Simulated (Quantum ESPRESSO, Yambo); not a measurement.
# Quasiparticle gap of ZrS2 (P-3m1) in Yambo, part 2 of 3

Wanted: ground state, empty states, screening and self-energy for ZrS2 (P-3m1).

Quantum ESPRESSO 7.5 and Yambo 5.3.0; PBE and many-body steps on it, plane waves. Known limits of the many-body steps: not at the basis limit; no spin-orbit coupling.

So far. Step 2 (Ground state): The gap is indirect, with the least direct gap 0.56 eV higher. Step 3 (Bands along the symmetry lines): The gap is 1.023 eV, −0.046 eV from the run before at this level.

## (4) Empty states on the mesh, 6×6×4 mesh, 98 bands

Level of this step: DFT, PBE, plane waves, norm-conserving pseudopotentials (Quantum ESPRESSO).

The sums over transitions need many empty states on a uniform mesh; this step solves for them.

pw.in reads:

```
&control
  calculation = 'nscf'
  prefix = 'x'
  outdir = 'o'
  pseudo_dir = 'pseudo'
/
&system
  ibrav = 0
  nat = 3
  ntyp = 2
  ecutwfc = 58.0
  nbnd = 98
  force_symmorphic = .true.
/
&electrons
  conv_thr = 1e-9
  electron_maxstep = 80
  diago_full_acc = .true.
  diago_thr_init = 5e-6
/
ATOMIC_SPECIES
  Zr 91.224 Zr.upf
  S 32.06 S.upf
CELL_PARAMETERS angstrom
  3.6913825498 0.0000000000 0.0000000000
  -1.8456912749 3.1968310632 0.0000000000
  0.0000000000 0.0000000000 6.0410770100
ATOMIC_POSITIONS crystal
  Zr 0.0000000000 0.0000000000 0.0000000000
  S 0.6666666667 0.3333333333 0.7620900300
  S 0.3333333333 0.6666666667 0.2379099700
K_POINTS automatic
  6 6 4 0 0 0
```

Launch:

```sh
OMP_NUM_THREADS=1 mpirun -n 4 pw.x -nk 4 -in pw.in > pw.out
```

Log:

```text
[banner, memory and clock lines left out]
Program PWSCF v.7.5 starts

     Atomic positions and unit cell read from directory:
     o/x.save/

     Message from routine setup:
     using ibrav=0 with symmetry is DISCOURAGED, use correct ibrav instead

     G-vector sticks info

     bravais-lattice index     =            0
     lattice parameter (alat)  =       6.9757  a.u.
     unit-cell volume          =     481.0827 (a.u.)^3
     number of atoms/cell      =            3
     number of atomic types    =            2
     number of electrons       =        24.00
     number of Kohn-Sham states=           98
     kinetic-energy cutoff     =      58.0000  Ry
     charge density cutoff     =     232.0000  Ry
     Exchange-correlation= PBE
                           (   1   4   3   4   0   0   0)

     celldm(1)=   6.975702  celldm(2)=   0.000000  celldm(3)=   0.000000
     celldm(4)=   0.000000  celldm(5)=   0.000000  celldm(6)=   0.000000

     crystal axes: (cart. coord. in units of alat)
               a(1) = (   1.000000   0.000000   0.000000 )
               a(2) = (  -0.500000   0.866025   0.000000 )
               a(3) = (   0.000000   0.000000   1.636535 )

     reciprocal axes: (cart. coord. in units 2 pi/alat)
               b(1) = (  1.000000  0.577350 -0.000000 )
               b(2) = (  0.000000  1.154701  0.000000 )
               b(3) = (  0.000000 -0.000000  0.611047 )
     Pseudo is Norm-conserving + core correction, Zval = 12.0
     Generated using ONCVPSP code by D. R. Hamann
     Using radial grid of 1622 points,  6 beta functions with:
     Pseudo is Norm-conserving + core correction, Zval =  6.0
     Generated using ONCVPSP code by D. R. Hamann
     Using radial grid of 1146 points,  6 beta functions with:
     Zr               12.00    91.22400     Zr( 1.00)
     S                 6.00    32.06000     S ( 1.00)

     12 Sym. Ops., with inversion, found

   Cartesian axes

     site n.     atom                  positions (alat units)
         1        Zr     tau(   1) = (   0.0000000   0.0000000   0.0000000  )
         2        S      tau(   2) = (   0.5000000   0.2886751   1.2471871  )
         3        S      tau(   3) = (  -0.0000000   0.5773503   0.3893480  )

     number of k points=    24
                       cart. coord. in units 2pi/alat
        k(    1) = (   0.0000000   0.0000000   0.0000000), wk =   0.0138889
        k(    2) = (   0.0000000   0.0000000   0.1527618), wk =   0.0277778
        k(    3) = (   0.0000000   0.0000000  -0.3055235), wk =   0.0138889
[...]
[... 12 further rows ...]
        k(   23) = (   0.0000000   0.3849002  -0.1527618), wk =   0.0833333
        k(   24) = (  -0.1666667   0.4811252  -0.1527618), wk =   0.1666667

     Dense  grid:    28651 G-vectors     FFT dimensions: (  36,  36,  60)

     The potential is recalculated from file :
     o/x.save/charge-density

     Starting wfcs are   18 randomized atomic wfcs +   80 random wfcs

     Band Structure Calculation

     End of band structure calculation

          k = 0.0000 0.0000 0.0000 (  3633 PWs)   bands (ev):

   -42.5191 -20.5768 -20.4289 -20.4289  -6.0855  -4.6907   2.2840   3.7141
     3.7141   6.3994   6.3994   6.4410   8.0688   8.0688   8.9109  11.4832
    11.4832  12.2539  12.3868  16.0600  16.0600  18.1980  19.2699  20.3832
[...]
61.5723  61.8367

          k = 0.0000 0.0000 0.1528 (  3598 PWs)   bands (ev):

[...]
62.2248  62.5699

          k = 0.0000 0.0000-0.3055 (  3616 PWs)   bands (ev):

[...]
55.8042  56.0737  56.0737  56.4070  56.4070  57.0457  58.0000  58.0000
    58.0083  58.0083  58.2335  58.9102  60.1698  60.1698  61.6565  61.6565
    63.2830  63.2830

          k = 0.0000 0.1925 0.0000 (  3585 PWs)   bands (ev):

     [... further k-points ...]

     highest occupied, lowest unoccupied level (ev):     6.4410    7.5104

     XML data file, pseudopotentials, collected wavefunctions
```

It took 11 s on 4 MPI ranks of AMD EPYC 7R43, shared host; peak memory 0.36 GiB.

Numbers from this step:

```yaml
gap: 1.069 eV
k_of_the_valence_top: 0, 0, 0
k_of_the_conduction_bottom: 0, -0.5, -0.5
least_direct_gap: 1.628 eV
k_points_computed: 24
lowest_point_of_the_top_converged_band_above_the_valence_top: 55.3957 eV
```

On this mesh the gap is 1.069 eV.

## (5) Conversion and set-up

This step: Yambo 5.3.0; conversion and set-up on PBE, plane waves, norm-conserving pseudopotentials.

The states are converted to the many-body program's format and the q mesh is built.

Launch:

```sh
(cd o/x.save; p2y > p2y.log; mv SAVE ../..); yambo > setup.log
```

Log:

```text
 Yambo, version 5.3.0

 [02] CORE Variables Setup
 =========================

  [02.01] Unit cells
  ==================

  Cell kind             :  HCP
  Atoms in the cell     :  Zr  S
  number of Zr atoms    :  1
  number of S  atoms    :  2

  List of atomic masses
  Mass of Zr    :  91.22400
  Mass of S     :  32.06000

  List of atomic coordinates    : [cc]
  Zr1       :  0.000000  0.000000  0.000000  order 1
  S1       :  3.487851  2.013712  8.700005  order 2
  S2       : -0.34879E-09   4.0274       2.7160      order 3

  Alat factors          :   6.97570   6.04114  11.41598 [a.u.]
  Direct lattice volume :  481.0827 [a.u.]
  Direct lattice vectors:  A[ 1 ]  A[ 2 ]  A[ 3 ]
   A[ 1 ]:  1.000000  0.000000  0.000000  [iru]
   6.975702  0.000000  0.000000  [cc]
   A[ 2 ]: -0.500000  1.000000  0.000000  [iru]
  -3.487851  6.041135  0.000000  [cc]
   A[ 3 ]:  0.000000  0.000000  1.000000  [iru]
    0.00000   0.00000  11.41598  [cc]

  Recip. lattice volume :  0.515608 [a.u.]
  Recip. lattice vectors:  B[ 1 ]  B[ 2 ]  B[ 3 ]
   B[ 1 ]:  1.000000  0.500000  0.000000  [iku]
   0.900724  0.520033 -0.000000  [cc]
   B[ 2 ]:  0.000000  1.000000  0.000000  [iku]
   0.000000  1.040067  0.000000  [cc]
   B[ 3 ]:  0.000000  0.000000  1.000000  [iku]
   0.000000 -0.000000  0.550385  [cc]

  [02.02] Symmetries
  ==================

  Inversion symmetry    : yes
  Spatial inversion     : yes
  Inversion index       :   7
  K-space Time-reversal : no
  Magnetic symmetries   : no
  Group table correct   : yes
  Symmetries units      :  [cc]

   [S  1]:   1.0000       0.0000       0.0000     -0.49335E-17   1.0000       0.0000       0.0000       0.0000       1.0000
   [S  2]:   1.0000       0.0000       0.0000     -0.49335E-17  -1.0000       0.0000       0.0000       0.0000      -1.0000
   [S  3]: -0.500000  0.866025  0.000000 -0.866025 -0.500000  0.000000  0.000000  0.000000  1.000000
[...]
[S 11]:  0.500000  0.866025  0.000000  0.866025 -0.500000  0.000000  0.000000  0.000000  1.000000
   [S 12]:  0.500000 -0.866025  0.000000 -0.866025 -0.500000  0.000000  0.000000  0.000000  1.000000

  [02.03] Reciprocal space
  ========================

  nG shells         :  1393
  nG charge         :  28651
  nG WFs            :   4537
  nC WFs            :   3633
  G-vecs. in first 80 shells:  [ Number ]
     1    3    9   11   23   35   37   43   55
    67   73   85   97   99  111  123  135  147
   159  161  185  197  209  233  245  251  263
[...]
941   953   965   989   991  1003  1015  1039
  ...
  Shell energy in first 80 shells:  [ mHa ]
[...]
9238.71      9259.76      9454.70      9585.11      9693.56      10017.1      10234.4      10276.5      10277.0
    10320.5      10428.0      10817.9      10882.4      11077.3      11207.7      11316.2      11358.3      11509.7
[...]
K [14]         [rlu]:  0.166667  0.166667  0.250000
         WF components:   3605
  [... 9 further k-points ...]
  K [24]         [rlu]: -0.166667  0.500000 -0.250000
         WF components:   3584

  [02.05] Energies & Occupations
  ==============================

  [X] === General ===
  [X] Electronic Temperature                        :  0.000000  0.000000 [eV K]
  [X] Bosonic    Temperature                        :  0.000000  0.000000 [eV K]
  [X] Finite Temperature mode                       : no
  [X] El. density                                   :  0.33666E+24 [cm-3]
  [X] Fermi Level                                   :  6.440968 [eV]

  [X] === Gaps and Widths ===
  [X] Conduction Band Min                           :  1.069428 [eV]
  [X] Valence Band Max                              :  0.000000 [eV]
  [X] Filled Bands                                  :  12
  [X] Empty Bands                                   :   13   98
  [X] Direct Gap                                    :  1.627830 [eV]
  [X] Direct Gap localized at k                     :  1
  [X] Indirect Gap                                  :  1.069428 [eV]
  [X] Indirect Gap between kpts                     :   1  12
  [X] Last valence band width                       :  1.702108 [eV]
  [X] 1st conduction band width                     :  1.263477 [eV]

  E @ K [ 1]:  [eV]
  -48.96003 -27.01775 -26.86983 -26.86983 -12.52645 -11.13167  -4.15692  -2.72686
[...]
occ @ K [ 1]
[...]
E @ K [ 2]:  [eV]
[...]
occ @ K [ 2]
[...]
E @ K [ 3]:  [eV]
[...]
occ @ K [ 3]
[...]
E @ K [ 8]:  [eV]
[...]
occ @ K [ 8]
[...]
E @ K [ 9]:  [eV]
[...]
occ @ K [ 9]
[...]
E @ K [10]:  [eV]
[...]
occ @ K [10]
[...]
E @ K [11]:  [eV]
[...]
occ @ K [11]
[...]
E @ K [12]:  [eV]
[...]
occ @ K [12]
[...]
E @ K [13]:  [eV]
[...]
occ @ K [13]
[...]
E @ K [14]:  [eV]
[...]
occ @ K [14]
[...]
[... 9 further k-points ...]
  E @ K [24]:  [eV]
[...]
occ @ K [24]
[...]
2.000000  2.000000  2.000000  2.000000  0.000000  0.000000  0.000000  0.000000
   0.000000  0.000000  0.000000  0.000000  0.000000  0.000000  0.000000  0.000000

 [03] Transferred momenta grid and indexing
 ==========================================

 IBZ Q-points                                      :  24
 BZ  Q-points                                      :  144

 K/Q-points units:
 rlu = crystal or reduced units; cc = cartesian coordinates; iku = interal k-units

 Q [ 1]         [rlu]:  0.000000  0.000000  0.000000
 Q [ 2]         [rlu]:  0.000000  0.000000  0.250000
 Q [ 3]         [rlu]:  0.000000  0.000000 -0.500000
[...]
Q [ 8]         [rlu]: -0.18989E-17  0.33333      0.25000
 Q [ 9]         [rlu]: -0.18989E-17  0.33333     -0.50000
 Q [10]         [rlu]:  0.28483E-17 -0.50000       0.0000
     [... 12 further rows ...]
 Q [23]         [rlu]: -0.18989E-17  0.33333     -0.25000
 Q [24]         [rlu]: -0.166667  0.500000 -0.250000

  [03.01] X indexes
  =================

   [03.01.01] Sigma indexes
   ========================

 [06] Game Over & Game summary
```

(Part 2 of 3 ends here.)

[Paths, hosts, dates, memory and timing lines, banners, echoed tables and standing remarks are left out of the program output.]

[Logs are printed without paths, hosts, clocks, repeated set-up lines and the standing remarks that a program may print on its own settings, such as how far it seeks lower states.]

[Runs of the session that timed out or met a known fault of the program may be left out.]

[Hosts, paths, dates, database ids (printed as entryN), source tags and the programs' standing remarks are cut or masked in the printed files.]
